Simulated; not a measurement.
# SrC2 after a short run at 600 K: unfolded bands, part 3 of 3

Wanted: the spectral function A(k,E) of SrC2 after a short run at 600 K along the parent's path.

DFT, r2SCAN, plane-wave PAW, default files, scalar-relativistic.

So far, gap on the k-mesh (eV): step 3 (effective bands) 2.54.

### 4. The host crystal

System of this step: SrC2. It takes space group C2/c (No. 15, monoclinic). The conventional cell has a = 7.045 Å, b = 4.468 Å, c = 7.684 Å, α = 90.00°, β = 107.22°, γ = 90.00°. Sr has 10 C at 2.76 to 3.29 Å nearest. C has 1 C at 1.18 Å and 5 Sr at 2.76 to 3.29 Å nearest. Farther neighbours are not listed.

The perfect host is the reference for the supercell.

input.yaml reads:

```yaml
crystal:
  lattice:
    - [3.52275, -2.23405, 0.0]
    - [3.52275, 2.23405, 0.0]
    - [-2.2746643701, 0.0, 7.3391832627]
  atoms:
    - { symbol: Sr, position: [0.1833, 0.8167, 0.75] }
    - { symbol: Sr, position: [0.8167, 0.1833, 0.25] }
    - { symbol: C, position: [0.443, 0.113, 0.561] }
    - { symbol: C, position: [0.887, 0.557, 0.939] }
    - { symbol: C, position: [0.557, 0.887, 0.439] }
    - { symbol: C, position: [0.113, 0.443, 0.061] }
kpoints:
  mp_grid: { grid: [10, 10, 6] }
  band_path:
    path:
      - [[0.0, 0.0, 0.0], [-0.360204, 0.360204, 0.0]]
      - [[-0.639796, -0.360204, 0.0], [-0.5, -0.5, 0.0], [0.0, 0.0, 0.0], [-0.5, -0.5, 0.5], [-0.669712, -0.330288, 0.5]]
      - [[-0.330288, 0.330288, 0.5], [0.0, 0.0, 0.5]]
    npoints: 11
scf:
  occupations: { method: fermi_dirac, width: 0.05 }
  n_extra_bands: 12
hamiltonian:
  xc: r2scan
  pseudopotentials: { kind: paw }
output:
  forces: true
  stress: true
  dos:
    projected: true
    de: 0.05
    e_range: [-30, 12]
    nscf_kmesh: { grid: [16, 16, 8] }
  fatbands: true
```

Command:

```sh
> dft run input.yaml --threads 4 --pin off --max-ram 10240MiB --backend cpu --events-out ev --progress --plain --runs-dir out
```

Numbers of over 12 decimals in the logs are rounded to 6 here.

Output:

```text
[...]
Crystal: 6 atoms, lattice volume = 115.519 Å³
Basis set: ecut = 500 eV, 2943 PW (Γ), exchange–correlation on 128×128×240 points (64 copies of the dense FFT grid, shifted against one another)
Bands: 30, of which v1, the nominal top of the filled ones, is band 18 counted from 1 (17 counted from 0)
Symmetry: 4 space group operations
[...]
k-points: 172 of 600
[...]
SCF iter   1: F=—  HF=-8117.207896 eV  |F-HF|=—  |Δ(HF+E_count)|=         —  Δρ=4.65e-3  dr2=1.65e-2  dr2_τ=9.27e-1  ethr=1.77e-3  ⟨swp⟩=8.9  Hψ=34037  notcnv=0  defer=165
[...]
SCF iter   7: F=-8117.240471 eV  HF=-8117.240471 eV  |F-HF|=1.85e-9  |Δ(HF+E_count)|=   1.87e-8  Δρ=2.86e-6  dr2=6.92e-9  dr2_τ=3.50e-10  ethr=2.78e-10  ⟨swp⟩=11.7  Hψ=30258  notcnv=0
SCF 1 converged in 7 iterations: F = -8117.240471 eV  dr2 = 6.92e-9
[...]
SCF converged after 7 iterations
Free energy (F): -8117.240471 eV
[...]
Internal energy: -8117.240471 eV  (E = F + TS)
E sigma→0 (E₀):  -8117.240471 eV
Fermi energy:    5.541766 eV
[...]
--- Forces (eV/Å), atoms counted from 1 ---
  atom   1  Sr     0.00000000    -0.11885645     0.00000000
  atom   2  Sr     0.00000000     0.11885645    -0.00000000
  atom   3  C      0.71486020     4.78355838     5.23848783
  atom   4  C     -0.71486020     4.78355838    -5.23848783
  atom   5  C     -0.71486020    -4.78355838    -5.23848783
  atom   6  C      0.71486020    -4.78355838     5.23848783
  max |Σ_I F_I| component: 1.11e-16 eV/Å
--- Stress (GPa, compression-positive) ---
        0.063918       0.000000       1.237266
        0.000000       7.509646      -0.000000
        1.237265      -0.000000      13.915875
  P = ⅓ Tr σ = 7.1631 GPa (71.631 kbar)
--- Band table (eV; the first three rows and the last of 172) ---
  k-point 0: bands = [... 14 lower, 2.8572, 2.9752, 3.3037, 3.9728, 8.1948, 8.8665, 9.2333, 9.4397, ... 8 higher]
  k-point 1: bands = [... 14 lower, 2.8987, 3.0925, 3.2508, 3.9823, 8.2258, 8.9782, 9.1014, 9.4539, ... 8 higher]
  k-point 2: bands = [... 14 lower, 2.8117, 3.1073, 3.4737, 3.9459, 8.3269, 8.7983, 9.2579, 9.5304, ... 8 higher]
  k-point 171: bands = [... 14 lower, 2.6583, 2.6583, 3.7474, 3.7474, 8.0871, 8.0871, 10.6829, 10.6829, ... 8 higher]
```

The job ended after 31 s (4 threads of INTEL XEON PLATINUM 8581C at 2.10GHz (Emerald Rapids), shared host; peak memory 1.5 GiB).

This step gave:

- free energy: -8117.2405 eV
- Fermi energy: 5.542 eV
- symmetry operations: 4
- pressure: 7.163 GPa
- gap on the k-mesh: 2.804 eV
- gap on the path: 2.793 eV
- least direct gap on the path: 3.065 eV
- valence top on path: 0.0105 eV

The electronic bands at the labelled points (eV, zero at the valence-band maximum; v1 is the highest filled band, c1 the lowest empty one):

```tsv
point	v4	v3	v2	v1	c1	c2	c3	c4
Γ	-1.20	-1.08	-0.75	-0.08	4.14	4.81	5.18	5.38
0.45 of the way	-1.42	-1.06	-0.50	0.01	5.01	5.11	5.38	5.59
C	-1.59	-1.40	-0.40	-0.17	4.03	5.88	6.02	6.76
jump to C2	-1.59	-1.40	-0.40	-0.17	4.03	5.88	6.02	6.76
0.45 of the way	-1.44	-1.35	-0.51	-0.23	3.22	6.20	6.29	6.73
Y2	-1.32	-1.25	-0.62	-0.26	2.80	6.19	6.48	6.84
0.55 of the way	-1.41	-1.23	-0.49	-0.18	4.17	4.83	5.33	5.99
Γ	-1.20	-1.08	-0.75	-0.08	4.14	4.81	5.18	5.38
0.55 of the way	-1.35	-1.30	-0.57	-0.19	3.97	4.72	5.89	6.08
M2	-1.40	-1.40	-0.31	-0.31	4.03	4.03	6.63	6.63
0.55 of the way	-1.46	-1.46	-0.29	-0.29	4.50	4.50	6.26	6.26
D	-1.52	-1.52	-0.25	-0.25	5.09	5.09	6.11	6.11
jump to D2	-1.52	-1.52	-0.25	-0.25	5.09	5.09	6.11	6.11
0.45 of the way	-1.32	-1.32	-0.36	-0.36	4.65	4.65	6.40	6.40
A	-1.12	-1.12	-0.28	-0.28	4.46	4.46	5.46	5.46
```

Of the projections kept (Sr s, C s, C p, not projected), the largest for each band there; the rest of the weight can lie on other orbitals:

```tsv
point	v4	v3	v2	v1	c1	c2	c3	c4
Γ	C p 0.93	C p 0.91	C p 0.98	C p 0.67	C p 0.55	C p 0.64	C p 0.72	not projected 0.63
C	C p 0.96	C p 0.96	C p 0.69	C p 0.68	C p 0.58	C p 0.46	C p 0.53	not projected 0.55
C2	C p 0.96	C p 0.96	C p 0.69	C p 0.68	C p 0.58	C p 0.46	C p 0.53	not projected 0.55
Y2	C p 0.95	C p 0.97	C p 0.66	C p 0.70	C p 0.58	C p 0.73	C p 0.67	C p 0.68
Γ	C p 0.93	C p 0.91	C p 0.98	C p 0.67	C p 0.55	C p 0.64	C p 0.72	not projected 0.63
M2	C p 0.97	C p 0.97	C p 0.70	C p 0.70	C p 0.54	C p 0.54	C p 0.74	C p 0.74
```

The DOS has structure finer than the step of the table below, so its rows give means over 1 eV, whole bins alone (the curve runs from -17.3 to 8.72 eV). Peaks (eV: height): total -15.4: 47.9, -12.8: 16.0, -1.4: 15.1, -0.3: 11.0; C 2p -12.8: 3.93, -3.1: 3.60, -1.4: 14.5, -0.3: 7.59; C 2s -12.9: 10.6, -3.1: 2.69, -0.3: 2.20; Sr 5s -3.3: 0.531, -0.4: 0.560, 7.4: 0.471, 8.5: 0.669; Sr 5p -12.8: 1.36, -1.4: 0.170.

* holds the states left over by the projection beside any projected weight of its own. Table of DOS by E, zero at the valence-band maximum; means over each step; values in states/eV/cell:

```tsv
E (eV)	total	C 2p	C 2s	Sr 5s	Sr 5p	Sr 4d*	Sr 4p
-16	4.98	0.106	0.214	0.0388	0	0	4.61
-15	7.02	0.106	0.0266	0.00795	0	0	6.88
-14	0	0	0	0	0	0	0
-13	4.00	0.971	2.62	0.0965	0.281	0	0
-12	0	0	0	0	0	0	0
-11	0	0	0	0	0	0	0
-10	0	0	0	0	0	0	0
-9	0	0	0	0	0	0	0
-8	0	0	0	0	0	0	0
-7	0	0	0	0	0	0	0
-6	0	0	0	0	0	0	0
-5	0	0	0	0	0	0	0
-4	0.130	0.0652	0.0436	0.0196	7.6e-4	0.00116	0
-3	3.83	2.00	1.50	0.223	0.0509	0.0589	0
-2	3.89	3.44	0.156	0.202	0.0501	0.0459	0
-1	4.75	4.42	0.116	0.0831	0.0543	0.0762	0
0	3.40	2.34	0.666	0.177	0.0305	0.179	0
1	0	0	0	0	0	0	0
2	0	0	0	0	0	0	0
3	0.168	0.0962	6.4e-4	9.2e-4	1.9e-4	0.0696	0
4	1.47	0.749	0.0114	0.0116	0.00153	0.699	0
5	2.38	1.22	0.0237	0.0347	0.00250	1.10	0
6	3.20	1.63	0.0470	0.181	0.00426	1.33	0
7	3.69	1.01	0.0875	0.302	0.00435	2.28	0
8	4.91	0.619	0.131	0.420	0.00375	3.74	0
```

Simulated valence spectra by photon energy, shown to 13 eV, since a deeper line would dwarf them at some energies; the 100 % can be that line's tail at the edge; this run's widths, added to any smearing of the DOS itself: Gaussian 0.35 eV, Lorentzian 0.1 eV plus 0.05 an eV of depth. Intensity against binding energy, zero at the valence-band maximum; values in % of the maximum within 13 eV:

```tsv
binding energy (eV)	21.2 eV	40.8 eV	1486.7 eV	5414.7 eV
-1	0.977	1.14	1.54	1.77
0	28.7	31.6	24.6	21.6
1	41.4	41.7	8.04	7.54
2	43.9	45.1	15.0	19.5
3	35.4	45.6	58.2	52.2
4	2.74	3.59	5.86	6.31
5	0.650	1.01	3.14	3.75
6	0.322	0.677	3.30	4.07
7	0.197	0.617	3.94	4.91
8	0.134	0.679	5.00	6.24
9	0.0973	0.861	6.70	8.34
10	0.0741	1.26	9.59	11.8
11	0.0583	2.31	15.3	18.5
12	-	7.37	33.2	37.0
```

The spectra weight each projected shell by its atomic cross section (Dirac–Hartree–Slater) and angular factor, for linear light with the analyser at 10° from the polarisation. Broadening, on top of any smearing of the DOS itself: a Gaussian of 0.35 eV and a Lorentzian of 0.1 eV plus 0.05 times the binding energy (full widths), Fermi edge at 300 K. Curves are cut 10 eV under the photon energy, above any shell that the free atom's threshold puts out of reach, or at the lower edge of the window: 11.2 eV at 21.2 eV, 17.3 eV at 40.8 eV, 17.3 eV at 1486.7 eV and 17.3 eV at 5414.7 eV. Dipole terms alone, which is rough above 3 keV; no background, satellites or final-state effects.

Share of each shell in the spectrum's area (%), by photon energy:

```tsv
shell	21.2 eV	40.8 eV	1486.7 eV	5414.7 eV
Sr 5s	0.1	0.1	0.7	1.5
Sr 4p	0.0	35.8	90.0	93.0
C 2s	5.1	15.2	8.5	5.2
C 2p	92.9	48.5	0.3	0.0
Sr 4d*	1.9	0.3	0.3	0.1
```

At this level the gap is 2.79 eV on the path.

### 5. Outcome

```json
{
 "least gap of the main run, on its meshes and path": "2.54 eV",
 "valence top among the solved points": "0.00 eV, weight 0.60 at (0.00, 0.50, 0.50) of the small cell's zone",
 "conduction bottom among the solved points": "2.54 eV, weight 0.84 at (0.50, 0.50, 0.00) of the small cell's zone",
 "weight of the stored levels near the edges (6 eV each way at most) held by levels of under half a state": "51 %, in 31.9 levels a point",
 "strongest listed peak within 13 eV of the zero, at 1486.7 eV": "12.3 eV binding, mostly C 2s",
 "strongest listed peak within 13 eV of the zero, at 21.2 eV": "1.0 eV binding, mostly C 2p"
}
```

**Reading.** In SrC2 after a short run at 600 K, 15 % of the unfolded weight of the stored levels near the edges (6 eV each way at most) lies in levels of weight 0.8 or more, which follow one band of the small cell, and 51 % in levels under 0.5 (counting the strongest levels, 40 or so a point); close or degenerate levels can share a band's weight without a visible splitting, and the cell has a gap of 2.54 eV. At 21.2 eV the valence spectrum has its highest listed peaks within 10.8 eV at 0.2 eV (C 2p), 0.4 eV (C 2p), 1.0 eV (C 2p) and 3.6 eV (C 2p). At 1486.7 eV the valence spectrum has its highest listed peaks within 13 eV at 0.2 eV (C 2s), 3.6 eV (C 2s) and 12.3 eV (C 2s), and the deeper Sr 4p line at 15.4 eV is higher still (without the spin–orbit splitting that a measurement shows). The shell named is the one with most of the intensity, cross sections included, not always the one with most states there. The spectra rest on a 4×4×4 mesh, so closely spaced maxima can be ripples of the mesh. Semilocal Kohn–Sham gaps are too small. Point labels of the unfolded spectra are those of the small cell's ideal zone; band tables of other cells use their own zones, and a strained cell shifts the points a little. One cell of 24 atoms and one direction of each star were sampled; over many such cells the split levels would merge into broadened bands.

[Logs are printed without paths, hosts, clocks, repeated set-up lines and the standing remarks that a program may print on its own settings, such as how far it seeks lower states.]

[Hosts, paths, dates, database ids (printed as entryN), source tags and the programs' standing remarks are cut or masked in the printed files.]

[Maps of the electrostatic potential energy from the program leave out the sawtooth potential of an applied field or a dipole correction, so their vacuum need not be flat; work functions include it.]
